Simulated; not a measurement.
## How the geometry moves the gap of CaS (Oldhamite)

Wanted: the change of the gap of CaS (Oldhamite) on relaxing cell and ions.

Calculated with an electronic-structure code; PBE, HSE06 and G0W0, plane waves, PAW.

This is a report of a sequence of runs, with most program output left out.

The database entry behind the starting cell differs from later determinations by our own check (0.1 to 0.3 % short, probably kX units), so it need not match the best structure at ambient conditions.

## (1) The structure

Symmetry: Fm-3m, No. 225, cubic system. Conventional cell: a = 5.686 Å, b = 5.686 Å, c = 5.686 Å, α = 90.00°, β = 90.00°, γ = 90.00°. Ca has 6 S at 2.84 Å nearest. S has 6 Ca at 2.84 Å nearest. Farther neighbours and most contacts between anions are not listed.

The cell and positions come from the Crystallography Open Database and are kept as given unless a step says otherwise.

## (2) PBE bands at the given cell

The cheap functional maps the bands first; the places of the edges decide which points the dearer methods must see.

This step: DFT, PBE, plane waves, PAW; PAW set soft_1.

input.yaml

```yaml
crystal:
  lattice:
    - [0.0, 2.843, 2.843]
    - [2.843, 0.0, 2.843]
    - [2.843, 2.843, 0.0]
  atoms:
    - { symbol: Ca, position: [0.0, 0.0, 0.0] }
    - { symbol: S, position: [0.5, 0.5, 0.5] }
kpoints:
  mp_grid: { grid: [8, 8, 8] }
  band_path:
    path:
      - [[0.0, 0.0, 0.0], [0.5, 0.0, 0.5], [0.625, 0.25, 0.625]]
      - [[0.375, 0.375, 0.75], [0.0, 0.0, 0.0], [0.5, 0.5, 0.5], [0.5, 0.25, 0.75], [0.5, 0.0, 0.5]]
    npoints: 10
hamiltonian:
  xc: pbe
  pseudopotentials: { kind: paw, paw: { folder: soft_1 } }
scf:
  occupations: { method: fermi_dirac, width: 0.02 }
  n_extra_bands: 4
output:
  eigenvalues: true
```

Launch:

```bash
$ dft run input.yaml --threads 24 --pin off --max-ram 82944MiB --backend cuda --events-out ev --progress --plain --runs-dir out --devices 1 --max-vram 78GiB
```

Wall time 2.2 s (1 × NVIDIA GB200 (shared by 2 runs) with 24 threads of Arm Neoverse V2, shared host); peak memory 0.97 GiB.

This step gave:

* filled bands: 8
* gap: 2.350 eV
* valence top at: Γ
* conduction bottom at: X
* least direct gap: 3.160 eV

The gap is indirect, with the least direct gap 0.81 eV higher.

## (3) The relaxed cell

Cell and ions were relaxed with PBE; that run is not shown. It left this cell:

Symmetry: Fm-3m, No. 225, cubic system. The conventional cell has a = 5.712 Å, b = 5.712 Å, c = 5.712 Å, α = 90.00°, β = 90.00°, γ = 90.00°. Nearest to Ca lie 6 S at 2.86 Å. S has 6 Ca at 2.86 Å nearest. Farther neighbours and most contacts between anions are not listed.

## (4) PBE at the relaxed cell

The cell differs from the one that the last finished run ended in (a 4.021 → 4.039 Å, b 4.021 → 4.039 Å, c 4.021 → 4.039 Å).

Edit input.yaml of step 2 so:

```diff
@@ -2,5 +2,5 @@
   lattice:
-    - [0.0, 2.843, 2.843]
-    - [2.843, 0.0, 2.843]
-    - [2.843, 2.843, 0.0]
+    - [0.0, 2.8560468137, 2.8560468137]
+    - [2.8560468137, 0.0, 2.8560468137]
+    - [2.8560468137, 2.8560468137, 0.0]
   atoms:
```

It took 1.7 s on 1 × NVIDIA GB200 (shared by 2 runs) with 24 threads; peak memory 0.97 GiB; 1.8 s of CPU time.

Numbers from this step:

```yaml
gap: 2.381 eV
valence_top_at: Γ
conduction_bottom_at: X
least_direct_gap: 3.181 eV
```

The gap is indirect, with the least direct gap 0.80 eV higher.

## (5) HSE06 at the relaxed cell

The screened hybrid is the usual rung above semilocal functionals: a quarter of exact exchange, cut off beyond a few ångström.

This step: DFT, HSE06, plane waves, PAW; PAW set soft_1.

input.yaml, the sections that differ from step 4:

```yaml
kpoints:
  mp_grid: { grid: [4, 4, 4] }
  band_path:
    path:
      - [0.0, 0.0, 0.0]
      - [0.5, 0.0, 0.5]
      - [0.625, 0.25, 0.625]
      - [0.375, 0.375, 0.75]
      - [0.5, 0.5, 0.5]
      - [0.5, 0.25, 0.75]
    npoints: 1
hamiltonian:
  xc: hse06
  pseudopotentials: { kind: paw, paw: { folder: soft_1 } }
scf:
  occupations: { method: fixed }
  n_extra_bands: 4
# crystal, output: as in step 4
```

The job ended after 3.2 s (1 × NVIDIA GB200 (shared by 2 runs) with 24 threads; peak memory 1.1 GiB).

Numbers from this step:

```yaml
gap: 3.431 eV
valence_top_at: Γ
conduction_bottom_at: X
least_direct_gap: 4.330 eV
```

The gap stands +1.05 eV against PBE.

## (6) G0W0 at the relaxed cell

G0W0 replaces the xc potential by the self-energy, built once from these orbitals. Only a window of levels is corrected, while the sums run over the empty bands that the input names. This step takes PAW set soft_1 files.

This step: G0W0 on PBE, plane waves, PAW; PAW set soft_1.

input.yaml

```yaml
crystal:
  lattice:
    - [0.0, 2.8560468137, 2.8560468137]
    - [2.8560468137, 0.0, 2.8560468137]
    - [2.8560468137, 2.8560468137, 0.0]
  atoms:
    - { symbol: Ca, position: [0.0, 0.0, 0.0] }
    - { symbol: S, position: [0.5, 0.5, 0.5] }
kpoints:
  mp_grid: { grid: [6, 6, 6] }
hamiltonian:
  xc: pbe
  pseudopotentials: { kind: paw, paw: { folder: soft_1 } }
scf:
  occupations: { method: fixed }
gw:
  n_empty_bands: 139
  ecut_chi: 120
  qp_bands: [v2, c2]
  qp_kpoints: band_edges
  screening: { model: contour_deformation }
```

Wall time 5.4 s (1 × NVIDIA GB200 (shared by 2 runs) with 24 threads); peak memory 1.1 GiB.

This step gave:

| Property | Result |
| --- | --- |
| bands summed | 147 |
| RPA ε∞ on this mesh (eigenvalues) | 4.671, 4.671, 4.671 |
| plane waves in the screening matrix | 137 |
| G0W0 gap on the mesh | 4.120 eV |
| k of the valence top | 0, 0, 0 |
| k of the conduction bottom | 0, -0.5, -0.5 |
| starting gap on the mesh | 2.380 eV |
| least direct G0W0 gap on the computed points | 5.012 eV |

The gap on the mesh goes from 2.38 eV to 4.12 eV, a correction of +1.74 eV. Between the two edge states, bare exchange in place of the xc potential would open the gap by 7.68 eV, and correlation takes back 5.94 eV.

## (7) G0W0 at the given cell

input.yaml, the sections that differ from step 6:

```yaml
crystal:
  lattice:
    - [0.0, 2.843, 2.843]
    - [2.843, 0.0, 2.843]
    - [2.843, 2.843, 0.0]
  atoms:
    - { symbol: Ca, position: [0.0, 0.0, 0.0] }
    - { symbol: S, position: [0.5, 0.5, 0.5] }
gw:
  n_empty_bands: 137
  ecut_chi: 120
  qp_bands: [v2, c2]
  qp_kpoints: band_edges
  screening: { model: contour_deformation }
# kpoints, hamiltonian, scf: as in step 6
```

Wall time 4 s (1 × NVIDIA GB200 (shared by 2 runs) with 24 threads); peak memory 1.2 GiB.

Numbers from this step:

| Item | Value |
| --- | --- |
| bands summed | 145 |
| RPA ε∞ on this mesh (eigenvalues) | 4.705, 4.705, 4.705 |
| plane waves in the screening matrix | 137 |
| G0W0 gap on the mesh | 4.077 eV |
| k of the valence top | 0, 0, 0 |
| k of the conduction bottom | 0, -0.5, -0.5 |
| starting gap on the mesh | 2.350 eV |
| least direct G0W0 gap on the computed points | 4.980 eV |

The gap on the mesh goes from 2.35 eV to 4.08 eV, a correction of +1.73 eV. Between the two edge states, bare exchange in place of the xc potential would open the gap by 7.67 eV, and correlation takes back 5.94 eV.

## (8) Together

G0W0 rows are gaps on the mesh, lowered by the amount that the mesh misses the start's edges, a rough step that assumes the same correction there.

| level | given cell (eV) | relaxed cell (eV) | change (eV) |
| --- | --- | --- | --- |
| PBE | 2.35 | 2.38 | +0.03 |
| HSE06 | - | 3.43 | - |
| G0W0@PBE | 4.08 | 4.12 | +0.04 |

## (9) Results

```yaml
volume_change: +1.4 %
pbe_given_cell: 2.35 eV
pbe_relaxed_cell: 2.38 eV
hse06_relaxed_cell: 3.43 eV
g0w0_pbe_relaxed_cell: 4.12 eV
g0w0_pbe_given_cell: 4.08 eV
known_limits: not at the basis limit
```

Relaxation changes the volume by +1.4 % and the gap by +0.03 eV (PBE) and +0.04 eV (G0W0@PBE). Bands and cutoff are finite, so the gap is not at the basis limit. The miss can reach some tenths of an eV and take either sign; the mesh is an error of its own.

[Paths, hosts, dates, memory and timing lines, banners, echoed tables and standing remarks are left out of the program output.]

[Logs are printed without paths, hosts, clocks, repeated set-up lines and the standing remarks that a program may print on its own settings, such as how far it seeks lower states.]

[Runs of the session that timed out or met a known fault of the program may be left out.]

[Cells called generated may have been cut or substituted from an entry of the Crystallography Open Database or the Materials Project.]

[Hosts, paths, dates, database ids (printed as entryN), source tags and the programs' standing remarks are cut or masked in the printed files.]
